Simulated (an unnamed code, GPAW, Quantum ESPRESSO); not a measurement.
# Bands by layer and vacuum level of monolayer VO2, part 3 of 3

Aim: the bands that angle-resolved photoemission would see on monolayer VO2, and the vacuum level.

unnamed code, Quantum ESPRESSO 7.5 and GPAW 26.7.0; DFT, PBEsol+U, plane-wave PAW, default files, scalar-relativistic (the session's first sound run).

So far, gap on the k-mesh (eV): step 3 (relaxing the atoms, PBEsol+U) 0.990; step 4 (layer-resolved bands, DOS and potential, PBEsol+U) 0.985; step 5 (the same cell in Quantum ESPRESSO) 0.935.

### Step 9. The same cell in GPAW

This step: DFT, PBEsol+U, PAW datasets of GPAW, plane waves, scalar-relativistic (GPAW 26.7.0).

GPAW, with its own PAW datasets and plane waves, is a further check on the main run's cell.

Contents of run.py:

```python
import json
import numpy as np
from ase import Atoms
from ase.parallel import paropen
from gpaw import GPAW, PW, FermiDirac, Mixer, MixerDif, setup_paths

setup_paths.insert(0, '.')
atoms = Atoms(['O', 'V', 'O'],
              cell=[[2.943202, -0.0, 0.0], [1.344998, 2.617904, 0.0], [0.0, 0.0, 16.931667]],
              scaled_positions=[[0.366419, 0.366419, 0.55449], [0.690911, 0.690911, 0.5], [0.015404, 0.015404, 0.44551]],
              pbc=(True, True, True),
              magmoms=[0.0, 2.0, 0.0])
params = dict(mode=PW(500),
              xc='PBEsol',
              kpts={'size': (10, 10, 1), 'gamma': True},
              occupations=FermiDirac(0.02),
              nbands=-8,
              maxiter=200,
              txt='gs.txt',
              mixer=MixerDif(0.05, 8, 80),
              setups={'V': ':d,3.25'})
atoms.calc = calc = GPAW(**params)
atoms.get_potential_energy()
ef = calc.get_fermi_level()
nk, ns = len(calc.get_ibz_k_points()), calc.get_number_of_spins()
out = dict(free=atoms.get_potential_energy(force_consistent=True), ef=ef, nel=calc.get_number_of_electrons(), cell=atoms.cell[:], frac=atoms.get_scaled_positions(wrap=False),
           eig=[[calc.get_eigenvalues(k, s) for k in range(nk)] for s in range(ns)], forces=atoms.get_forces(apply_constraint=False), moments=atoms.get_magnetic_moments())
out['v'] = calc.get_electrostatic_potential().mean(axis=(0, 1))
out['site_potential'] = calc.get_atomic_electrostatic_potentials()
dos = calc.dos(shift_fermi_level=False)
e = ef + np.arange(-30, 12, 0.05)
out['e'], out['dos'] = e - ef, dos.raw_dos(e, width=0.12)
kpts = [[0.5, 0.0, 0.0], [0.458333, 0.0, 0.0], [0.416667, 0.0, 0.0], [0.375, 0.0, 0.0], ..., [0.022727, -0.022727, 0.0]]  # list cut here
bands = calc.fixed_density(kpts=kpts, symmetry='off', txt='bands.txt', convergence={'bands': -2})
out['band_e'] = [[bands.get_eigenvalues(k, s) for k in range(len(kpts))] for s in range(ns)]
bands.write('bands.gpw', mode='all')
with paropen('out.json', 'w') as f:
    json.dump(out, f, default=lambda a: a.tolist())
```

The run is started by

```console
$ gpaw-setup -f PBEsol O > setup.log
$ gpaw-setup -f PBEsol V > setup.log
$ OMP_NUM_THREADS=1 mpirun -n 4 gpaw python run.py > run.log
```

Numbers from this step:

```
free energy                                                         : -23.15 eV
Fermi energy                                                        : -4.078 eV
site moments                                                        : -0.033, 1.04, -0.033 μB
absolute magnetization                                              : 1.106 μB
gap on the k-mesh                                                   : 1.508 eV
ionisation potential, upper face                                    : 7.820 eV
upper vacuum level less the lowest empty level (Kohn–Sham affinity) : 6.311 eV
ionisation potential, lower face                                    : 7.820 eV
```

A(k,E), total, spin up over k along the path and E. Zero: valence-band maximum.

Ten even steps from '_' (0.02 eV⁻¹) to '@' (3.92 eV⁻¹), each cell a mean:
```
----------++******==------------------..__________..--++****
----::::--::______--::..__..::------==**********++++==::____
____::::..__________..------::..__________..........________
____________________________________________________________
____..::::----------------::..________..::------::....::::--
++++++==::......__..--====++************++======++**++::....
::......::----::----..______________________________..----::
______________..__________________________________________..
____________________________________________________________
____..------________..--::..______________________..::::____
__--====----==++====--::::::------------..____::****++====**
##==::____==%%@@@@**----------------....--++**++..____==##@@
::..__..----::__..==--::______......::==++--..____..--::--__
++==--::..::______..--::--------------++++****==--::..::____
..--::::::__________..----======++##++::....::==::::--______
::..::::________________::==**####==----....::::----________
++****++--..______..--**++==::____..--==++==::::::----______
____..--**%%########==..______________..::==++**######@@%%##
..----::::::--====--------..__________::--::::..____..::--==
::..______________________::--::::::--..____________________
______________________________......________________________
____________________________________________________________
```
Columns: k along the path (Å⁻¹) from 0 to 4.50 (not evenly spaced); rows upwards: E (eV) from -7.00 to 5.42.

Peaks of A(k,E) at the labelled points: for each region the eleven nearest the zero at most, each over 6 % of that point's highest, and the highest may be left out; weight and spread sum the levels within three half widths or 0.3 eV, so near peaks share levels. Peaks of the spectral function, the first 40 of 130 rows:

| point | weight on | E (eV) | A (1/eV) | weight near the peak | rms spread of levels (eV) |
| --- | --- | --- | --- | --- | --- |
| S | total | -3.84 | 4.408 | 3 | 0.119 |
| S | total | -3.58 | 7.856 | 4 | 0.138 |
| S | total | -2.42 | 3.98 | 1 | 0 |
| S | total | -2.02 | 8.121 | 3 | 0.053 |
| S | total | -1.14 | 8.6 | 3 | 0.038 |
| S | total | 2.06 | 3.488 | 1 | 0 |
| S | total | 2.46 | 3.692 | 1 | 0 |
| S | total | 2.82 | 3.655 | 1 | 0 |
| S | total | 3.3 | 3.457 | 1 | 0 |
| S | total | 4.22 | 3.59 | 1 | 0 |
| S | total | 4.56 | 3.672 | 1 | 0 |
| S | top | -5.22 | 0.152 | 0.075 | 0.094 |
| S | top | -3.6 | 0.362 | 0.145 | 0.103 |
| S | top | -2.42 | 0.322 | 0.088 | 0 |
| S | top | -2.1 | 0.398 | 0.137 | 0.052 |
| S | top | -1.16 | 0.601 | 0.206 | 0.033 |
| S | top | 2.06 | 0.172 | 0.051 | 0 |
| S | top | 2.46 | 0.074 | 0.016 | 0 |
| S | top | 2.82 | 0.19 | 0.057 | 0 |
| S | top | 4.24 | 0.06 | 0.014 | 0 |
| S | top | 4.56 | 0.14 | 0.041 | 0 |
| S | top | 5.18 | 0.191 | 0.06 | 0.019 |
| S | middle | -3.84 | 0.934 | 0.624 | 0.119 |
| S | middle | -3.58 | 1.617 | 0.826 | 0.139 |
| S | middle | -2.42 | 0.953 | 0.245 | 0 |
| S | middle | -2.04 | 1.541 | 0.579 | 0.055 |
| S | middle | -1.12 | 3.019 | 1.039 | 0.036 |
| S | middle | 2.06 | 1.196 | 0.328 | 0 |
| S | middle | 2.46 | 1.996 | 0.574 | 0 |
| S | middle | 2.82 | 1.101 | 0.263 | 0 |
| S | middle | 3.3 | 2.244 | 0.674 | 0 |
| S | middle | 4.22 | 2.163 | 0.625 | 0 |
| S | middle | 4.56 | 1.651 | 0.443 | 0 |
| Γ | total | -4.94 | 3.798 | 1 | 0 |
| Γ | total | -4.44 | 7.485 | 4 | 0.11 |
| Γ | total | -4.04 | 4.112 | 2 | 0.133 |
| Γ | total | -1.18 | 6.923 | 2 | 0.03 |
| Γ | total | -0.82 | 13.74 | 5 | 0.049 |
| Γ | total | 1.5 | 3.319 | 1 | 0 |
| Γ | total | 2.3 | 3.512 | 1 | 0 |

From the valence-band maximum. Table of planar mean, electrostatic potential by z:

```csv
z (Å),"planar mean, electrostatic potential (eV)"
0,7.82
1,7.82
2,7.82
3,7.82
4,7.82
5,7.81
6,7.72
7,3.80
8,-10.5
9,-10.1
10,4.72
11,7.74
12,7.81
13,7.82
14,7.82
15,7.82
16,7.82
```

The DOS has structure finer than the step of the table below, so its rows give means over 0.5 eV, whole bins alone (the curve runs from -19.6 to 7.55 eV). Peaks (eV: height): -16.65: 5.53, -4.45: 3.93, -2.35: 3.96, -0.65: 3.26, 3.25: 3.30, 4.45: 3.50, 5.15: 4.21.

The DOS by E, zero at the valence-band maximum; means over each step:

E (eV), DOS (states/eV/cell) and a bar:
```
    -19.0       0.00 
    -18.5       0.10 #
    -18.0       0.67 ######
    -17.5       1.04 #########
    -17.0       3.01 ###########################
    -16.5       3.10 ###########################
    -16.0       0.08 #
    -15.5       0.00 
    -15.0       0.00 
    -14.5       0.00 
    -14.0       0.00 
    -13.5       0.00 
    -13.0       0.00 
    -12.5       0.00 
    -12.0       0.00 
    -11.5       0.00 
    -11.0       0.00 
    -10.5       0.00 
    -10.0       0.00 
     -9.5       0.00 
     -9.0       0.00 
     -8.5       0.00 
     -8.0       0.00 
     -7.5       0.00 
     -7.0       0.00 
     -6.5       0.00 
     -6.0       0.05 
     -5.5       0.35 ###
     -5.0       1.80 ################
     -4.5       3.23 ############################
     -4.0       3.17 ############################
     -3.5       2.66 #######################
     -3.0       1.64 ##############
     -2.5       3.40 ##############################
     -2.0       2.68 ########################
     -1.5       1.58 ##############
     -1.0       2.64 #######################
     -0.5       2.05 ##################
      0.0       0.74 #######
      0.5       0.00 
      1.0       0.00 
      1.5       0.09 #
      2.0       0.94 ########
      2.5       2.88 #########################
      3.0       2.58 #######################
      3.5       1.63 ##############
      4.0       1.15 ##########
      4.5       2.97 ##########################
      5.0       3.07 ###########################
      5.5       2.04 ##################
      6.0       0.64 ######
      6.5       0.00 
      7.0       0.18 ##
```

Levels are drawn here with a half width of 0.1 eV, so heights of A(k,E) don't compare between steps with other widths.

### Step 10. The programs side by side

Same cell, functional and SCF mesh; potentials, basis and cutoffs are each program's own. Levels count from each run's own zero.

```
                             quantity  unnamed    QE   GPAW
ionisation potential, upper face (eV)    7.45   7.44   7.82
                      level at S (eV)   -1.53  -1.56      -
                      level at S (eV)   -1.46  -1.47  -1.19
                      level at S (eV)   -0.99  -0.98  -1.10
                      level at S (eV)    1.51   1.45      -
                      level at Γ (eV)   -1.13  -1.15  -1.16
                      level at Γ (eV)   -1.06  -1.08  -1.16
                      level at Γ (eV)   -0.83  -0.83  -0.86
                      level at Γ (eV)    0.98   0.94      -
                      level at N (eV)   -1.61  -1.59      -
                      level at N (eV)   -1.57  -1.59      -
                      level at N (eV)   -0.50  -0.50  -0.48
                      level at N (eV)    1.70   1.67      -
```

### Step 11. Outcome

```yaml
ionisation_potential: 7.45 eV
electron_affinity_kohn_sham: 6.47 eV
```

In words: The valence top of monolayer VO2 lies 7.45 eV below the vacuum and the lowest empty level 6.47 eV. The gap on the path is indirect, from a point between S and Γ to Γ. At 21.2 eV the valence spectrum has its highest listed peaks within 10.8 eV at 1.1 eV (O 2p), 2.7 eV (O 2p) and 4.5 eV (O 2p). At 1486.7 eV the valence spectrum has its highest listed peaks within 13 eV at 0.3 eV (V 3d), 1.1 eV (O 2p), 2.7 eV (O 2p) and 4.5 eV (mixed, O 2p leading), and the deeper O 2s line at 17.0 eV is higher still. The shell named is the one with most of the intensity, cross sections included, not always the one with most states there. In the main run, from 1486.7 eV towards hard X-rays the O 2s share grows by 13 points, as its cross section falls more slowly with photon energy than those of the shells it gains on. The plane-wave programs agree on the ionisation potential, upper face to 0.38 eV. Over the 12 levels in this table, those of QE differ from the unnamed code's by 0.022 eV on average and 0.052 eV at most, matching each to the nearest level within 0.3 eV. Over the 6 levels in this table, those of GPAW differ from the unnamed code's by 0.092 eV on average and 0.266 eV at most, matching each to the nearest level within 0.3 eV; 6 of 12 found no partner that near. The state is magnetic, reached from one typed start. The structure comes from a computed Materials Project entry, not from a measurement. The in-plane lattice is the parent's, not this functional's own, and band edges are sensitive to such strain. The affinity uses the Kohn–Sham gap, which is too small, so the true affinity is lower and the true ionisation potential usually higher.

[Logs are printed without paths, hosts, clocks, repeated set-up lines and the standing remarks that a program may print on its own settings, such as how far it seeks lower states.]

[Hosts, paths, dates, database ids (printed as entryN), source tags and the programs' standing remarks are cut or masked in the printed files.]

[Maps of the electrostatic potential energy from the unnamed code leave out the sawtooth potential of an applied field or a dipole correction, so their vacuum need not be flat; work functions include it.]
